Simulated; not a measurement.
# H_O in MgO (Fm-3m), charge +1, part 2 of 2

Aim: the structure, spin and electronic states of H_O in MgO (Fm-3m) with charge +1. The model is a cell of 32 host atoms with 1 O taken out and 1 H put in.

Plane-wave PAW DFT, PBEsol; relaxation and single points of a defect supercell at fixed charge in a uniform background.

So far: Starting point; Relaxing the atoms, PBEsol.

### 3. Single point

Level of this step: plane-wave PAW DFT, PBEsol; single point of a charged defect supercell on the structure relaxed with PBEsol.

This run also reports how far each state near the gap is spread.

File qp1.point/input.yaml:

```yaml
crystal:
  checkpoint: "../qp1.relax_smeared.run"
  host: checkpoint
total_charge: 1
basis:
  ecutwfc: 420
  xc_grid: 2
hamiltonian:
  xc: pbesol
kpoints:
  mp_grid: { grid: [1, 1, 1] }
scf:
  occupations: { method: fermi_dirac, width: 0.01 }
  max_iter: 80
output:
  forces: true
  eigenvalues: true
  charged_corrections:
    epsilon: 3.25
    static_epsilon: 10.37
    defect_position: [0.5, 0.5, 0.5]
  eigenstates: { localisation: true }
  populations: true
  band_densities: [{ bands: [v1, v1] }, { bands: [c1, c1] }]
  write_density: true
  write_potential: true
  volumetric_format: npy
checkpoint:
  read: "../qp1.relax_smeared.run"
  write: "../qp1.point.run"
  compress: false
  write_wavefunctions: false
  write_every: 100000
```

Command:

```
> dft run input.yaml --threads 4 --pin off --max-ram 7536MiB --backend cpu --events-out ev --progress --plain --runs-dir out
```

Numbers of over 12 decimals in the logs are rounded to 6 here.

The program printed:

```text
[...]
Warning: at least one further symmetry operation maps every atom of the structure, as the run holds it, onto an atom to within 1.10e-5 (fractional), and is not used: to satisfy it, and what else the atoms miss by up to 2.00e-5, twice [...]
crystal.checkpoint: the structure is that of <dir>, a `relax` run, at its step 5: its result, under pbesol at a charge of 1 e; 32 atoms read, 0 with a starting moment; crystal.structure_sha256 for this input is
[...]
Crystal: 32 atoms, lattice volume = 299.411 Å³
Basis set: ecut = 420 eV, 5895 PW (Γ), exchange–correlation on 100×100×100 points (8 copies of the dense FFT grid, shifted against one another)
Bands: 157, of which v1, the nominal top of the filled ones, is band 125 counted from 1 (124 counted from 0)
Symmetry: 1 space group operations
[...]
k-points: 1
[...]
SCF iter   1: F=—  HF=-39076.532290 eV  |F-HF|=—  |Δ(HF+E_count)|=         —  Δρ=1.85e-6  dr2=7.48e-9  ethr=9.45e-12  ⟨swp⟩=3.0  Hψ=386  notcnv=0
[...]
SCF iter   2: F=-39076.532290 eV  HF=-39076.532290 eV  |F-HF|=4.15e-10  |Δ(HF+E_count)|=  4.44e-10  Δρ=9.66e-7  dr2=2.21e-9  ethr=2.99e-12  ⟨swp⟩=6.0  Hψ=721  notcnv=0
SCF 1 converged in 2 iterations: F = -39076.532290 eV  dr2 = 2.21e-9
[...]
SCF converged after 2 iterations
Free energy (F): -39076.532290 eV
[...]
Internal energy: -39076.532290 eV  (E = F + TS)
E sigma→0 (E₀):  -39076.532290 eV
Fermi energy:    10.317835 eV
[...]
--- Forces (eV/Å), atoms counted from 1 ---
  atom   1  Mg     0.00003667     0.00004302     0.00000625
  atom   2  Mg     0.00004095     0.00028610     0.00016459
  [... 3 atoms left out ...]
  atom   6  Mg     0.00003580     0.00024789    -0.00054178
  atom   7  Mg     0.00009761    -0.00049428     0.00014084
  [... 2 atoms left out ...]
  atom  10  Mg    -0.00023447    -0.00006918     0.00029534
  [... 1 atom left out ...]
  atom  12  Mg     0.00058998    -0.00002450    -0.00017900
  [... 2 atoms left out ...]
  atom  15  Mg    -0.00008441     0.00070719     0.00030824
  atom  16  Mg     0.00015318     0.00003362     0.00074152
  [... 3 atoms left out ...]
  atom  20  O     -0.00009852     0.00017665     0.00018626
  [... 6 atoms left out ...]
  atom  27  H      0.00011438    -0.00002802    -0.00004526
  [... 2 atoms left out ...]
  atom  30  O     -0.00061657     0.00026640    -0.00020784
  atom  31  O     -0.00045070    -0.00014259     0.00050574
  [... 1 atom left out ...]
  max |Σ_I F_I| component: 2.36e-5 eV/Å
--- Charged-cell corrections in eV (Makov–Payne, q = +1.000 e, ε = 3.250 of the electrons, 10.370 with the ions) ---
[...]
E_corr1          = +0.956494  (monopole, q²α_M/2εL)
  F Makov-Payne    = n/a  (the rows are of the electrons' constant alone; dft place-levels tells what screens the charge)
[...]
--- Band table (eV) ---
[...]
--- Löwdin populations: 32 sites ---
  site symbol       q [e]
     0     Mg      8.4663
     1     Mg      8.4696
  [... 3 atoms left out ...]
     5     Mg      8.4854
     6     Mg      8.4854
  [... 2 atoms left out ...]
     9     Mg      8.4854
  [... 1 atom left out ...]
    11     Mg      8.4854
  [... 2 atoms left out ...]
    14     Mg      8.4854
    15     Mg      8.4854
  [... 3 atoms left out ...]
    19      O      7.3608
  [... 6 atoms left out ...]
    26      H      1.5866
  [... 2 atoms left out ...]
    29      O      7.3608
    30      O      7.3608
  [... 1 atom left out ...]
  spilling = 0.009429 (of n_electrons = 250.000000)
--- Band densities, each state counted as filled ---
  window                                       electrons  max residual (eV)  cut levels
  bands: [v1, v1]                               2.000000             1.6e-9           1
  bands: [c1, c1]                               2.000000             1.2e-5           0
```

Run time: 0.65 s. Hardware: 4 threads of Intel Xeon 6975P-C (Granite Rapids), shared host; peak memory 0.55 GiB.

States next to the filling edge at the first k-point, on the run's own zero (eigenstates.tsv). The participation number counts the atoms that a state is spread over, of 32; bands count from 0.

```tsv
spin	band	energy (eV)	occupation	participation	largest share on	share
both	119	7.260	2.00	7.2	O18	0.19
both	120	7.260	2.00	8.2	O21	0.17
both	121	7.260	2.00	7.6	O26	0.23
both	122	7.706	2.00	16.3	O18	0.08
both	123	7.706	2.00	16.1	O18	0.08
both	124	7.706	2.00	16.1	O26	0.08
both	125	12.919	0.00	31.5	H27	0.04
both	126	14.424	0.00	8.6	H27	0.28
both	127	14.424	0.00	8.6	H27	0.28
both	128	14.424	0.00	8.2	H27	0.28
both	129	16.788	0.00	31.3	O25	0.04
```

Under PBEsol at the zone centre alone, the highest filled state is spread over 16 of 32 atoms, and the lowest empty one, 5.21 eV above it, is spread over 31 of 32 atoms.

Löwdin populations of the atoms near the centre, and their excess over far atoms of the same element, which can also hold differences between inequivalent host sites (the log counts sites from 0):

```tsv
atom	distance from the centre (Å)	electrons	excess
H27	0.01	1.587	-
Mg10	2.18	8.485	0.017
Mg16	2.18	8.485	0.017
Mg15	2.18	8.485	0.017
Mg7	2.20	8.485	0.017
Mg6	2.20	8.485	0.017
Mg12	2.20	8.485	0.017
O31	2.94	7.361	-0.008
```

Smooth density of the highest filled band in the ac plane at fractional y = 0.500, through the centre, with atoms of Mg and O and H within 0.45 Å of it.

Ten steps, logarithmic in the rise over the least value, from '_' (0.00 Å⁻³) to '@' (0.13 Å⁻³), each cell a mean:
```
%%**--..__________....__________..==##@@
**--..____::::::..______________..==**##
::..__..--++++==::______________..--====
____..--**%%%%++::______________........
____::++%%@@%%++::____________..________
__..==##@@@@**--..______________________
__..==**##**--::..______________________
__..--====--....________________________
..........______________________________
..____________________________________..
..________________________________..__..
__________________________....::--::..__
________________________..::--++++==::__
________________________::==**%%%%++::__
__________..__________..--**@@@@%%++..__
________..____________..==##@@%%++::____
::--::..______________..==**##++--____..
++**==::______________..--==--::____..--
%%%%++::______________........____..==**
@@%%++::__________....____________--**%%
```
Columns run along a (7.3 Å), rows up along c (7.3 Å). Atoms in or near the plane, at fractional coordinates: Mg at (0.00, 0.50), Mg at (0.24, 0.24), Mg at (0.50, 0.00), Mg at (0.76, 0.76), O at (0.00, 0.00), O at (0.25, 0.75), H at (0.50, 0.50), O at (0.75, 0.25).

Smooth density of the lowest empty band in the ac plane at fractional y = 0.500, through the centre, with atoms of Mg and O and H within 0.45 Å of it.

Values in units of 1e-2 Å⁻³, 11 rows by 16 columns, each cell a mean:
```
2.8 0.4 0.6 0.9 0.7 0.7 0.6 0.6 0.6 0.8 1.0 1.1 1.1 0.5 0.4 3.1
0.5 0.7 0.4 0.6 1.4 0.4 0.3 0.7 0.8 0.7 0.7 0.7 0.6 0.4 0.3 0.4
1.1 0.6 0.5 6.7 6.0 0.6 0.2 0.5 0.4 0.3 0.3 0.3 0.6 0.5 0.9 1.2
1.0 0.5 0.3 1.1 0.4 0.1 0.1 0.1 0.1 0.1 0.0 0.0 0.3 0.7 0.9 1.1
0.6 0.5 0.5 0.4 0.3 0.1 0.2 1.8 3.8 1.9 0.2 0.1 0.4 0.7 0.8 0.7
0.8 0.6 0.8 0.6 0.3 0.1 1.3 7.4 9.6 2.3 0.2 0.2 0.5 0.8 0.6 0.7
0.8 0.9 0.7 0.5 0.2 0.1 0.6 1.7 1.1 0.2 0.1 0.2 0.2 0.3 0.4 0.6
1.2 1.0 0.8 0.4 0.1 0.0 0.1 0.1 0.1 0.2 0.1 0.5 3.0 1.4 0.2 0.9
1.1 0.9 0.5 0.6 0.5 0.4 0.4 0.5 0.6 0.4 0.2 3.6 7.5 1.1 0.4 1.0
0.4 0.2 0.3 0.6 0.9 0.9 0.8 0.8 0.7 0.5 0.2 0.4 0.4 0.5 0.6 0.4
6.2 1.5 0.3 1.0 1.2 1.1 0.8 0.6 0.8 0.5 0.9 1.0 1.1 0.8 0.3 3.2
```
Columns run along a (7.3 Å), rows up along c (7.3 Å). Atoms in or near the plane, at fractional coordinates: Mg at (0.00, 0.50), Mg at (0.24, 0.24), Mg at (0.50, 0.00), Mg at (0.76, 0.76), O at (0.00, 0.00), O at (0.25, 0.75), H at (0.50, 0.50), O at (0.75, 0.25).

Electrostatic potential energy in the ac plane at fractional y = 0.500, through the centre, with atoms of Mg and O and H within 0.45 Å of it. With pseudopotentials it is smooth inside the atoms' cores, unlike the true potential.

Values in eV, 11 rows by 16 columns, each cell a mean:
```
-17   5  11  11  11   8  -6 -37 -32  -3   9  11   9   9   2 -22
 11  11  11   7  -2   2   7   5   7  10   9  -3 -20 -12   5   9
 11  11   6 -27 -38 -12  11  12  11   9  -2 -42 -57 -28   4  11
  8   8   5 -12  -8   8  11  11  11   8   0 -17 -15   3  10  10
-29 -13   6  11  12  11  10   8   3   8   9   8  10  11   6 -11
-53 -18   7  11  11  11  10 -10 -19   8  11  11  12   9  -7 -49
 -5   7  10   8   5   6   8   9  10  10  11  11  10   8   1 -11
 11  10   3 -23 -37 -13   6  11  11  11   9 -13 -27  -7  10  10
 11   7 -13 -53 -45  -8   9  11  11  11   0 -29 -27   2  11  11
  5   5   2  -5   1   9  10   5  -3   1   7   7  10  11  11  10
-35 -11  10  10  11  10   0 -36 -52 -23   5  11  11  11   7 -21
```
Columns run along a (7.3 Å; values clipped at the 3rd and 97th percentile), rows up along c (7.3 Å). Atoms in or near the plane, at fractional coordinates: Mg at (0.00, 0.50), Mg at (0.24, 0.24), Mg at (0.50, 0.00), Mg at (0.76, 0.76), O at (0.00, 0.00), O at (0.25, 0.75), H at (0.50, 0.50), O at (0.75, 0.25).

From the caveats of place-levels on the PBEsol run of this state at the zone centre alone, each cut to its opening words:

- charge +1: it parts from the run at its places by a charge that spreads by about 2.3 Å along one vector (1 Å or more is wide), by its potential at epsilon 3.25, taken for [...]
- charge +1: its only k-point is the zone centre, where a defect's energies can be off by tenths of an eV or more
- charge +1: its alignment with the host at atomic sites is doubtful: the mean over the far sites moves by +0.2691 eV from their farther parts to their nearer, more than [...]

### 4. Summary of results

```yaml
charge: +1
total_moment: none, the run has no spin polarisation
energy_gained_in_the_first_finished_relaxation_of_this_state_as_set_up: 1.29 eV, from the randomly displaced start
largest_displacement_from_the_ideal_sites: 0.08 Å
neighbours_of_h27: Mg 2.19, Mg 2.19, Mg 2.19, Mg 2.19, Mg 2.19, Mg 2.19 Å
move_of_h27_off_its_site: 0.00 Å
highest_filled_state_at_the_first_k_point: spread over 16 of 32 atoms
lowest_empty_state_at_the_first_k_point: 5.21 eV above it, spread over 31 of 32 atoms
```

What this shows: At charge +1 the cell relaxes by 1.29 eV from its start (a figure that depends in part on that start) in its first finished relaxation; after the last one (PBEsol) atoms stand up to 0.08 Å from the ideal sites; at the first k-point the highest filled state is spread over 16 of 32 atoms and the lowest empty one lies 5.21 eV above it. place-levels (PBEsol) holds charge +1 at 0 μB. The energy fell by 1.287 eV from the randomly displaced start; against the sites as typed, Mg10 ends farthest off, by 0.08 Å, once the mean shift is taken out. Against a neutral run at the same places, place-levels reads the difference in charge as wide (2.32 Å where it is widest against the cell, wide from 1.03 Å); the carrier so read can be that of either run. What this leaves open: sampling at the zone centre alone can move energies of charged and open-shell states by tenths of an eV or more in cells of this size; the images are only 7.3 Å apart; PBEsol makes the gap too small and tends to spread out bound carriers.

[Logs are printed without paths, hosts, clocks, repeated set-up lines and the standing remarks that a program may print on its own settings, such as how far it seeks lower states.]

[Hosts, paths, dates, database ids (printed as entryN), source tags and the programs' standing remarks are cut or masked in the printed files.]

[A defect's name tells the site on which it was built; relaxed atoms can leave that site.]

[For some hosts the program warned that the k-mesh of the response run may be too coarse for force constants and the static dielectric constant; such warnings are not shown here.]
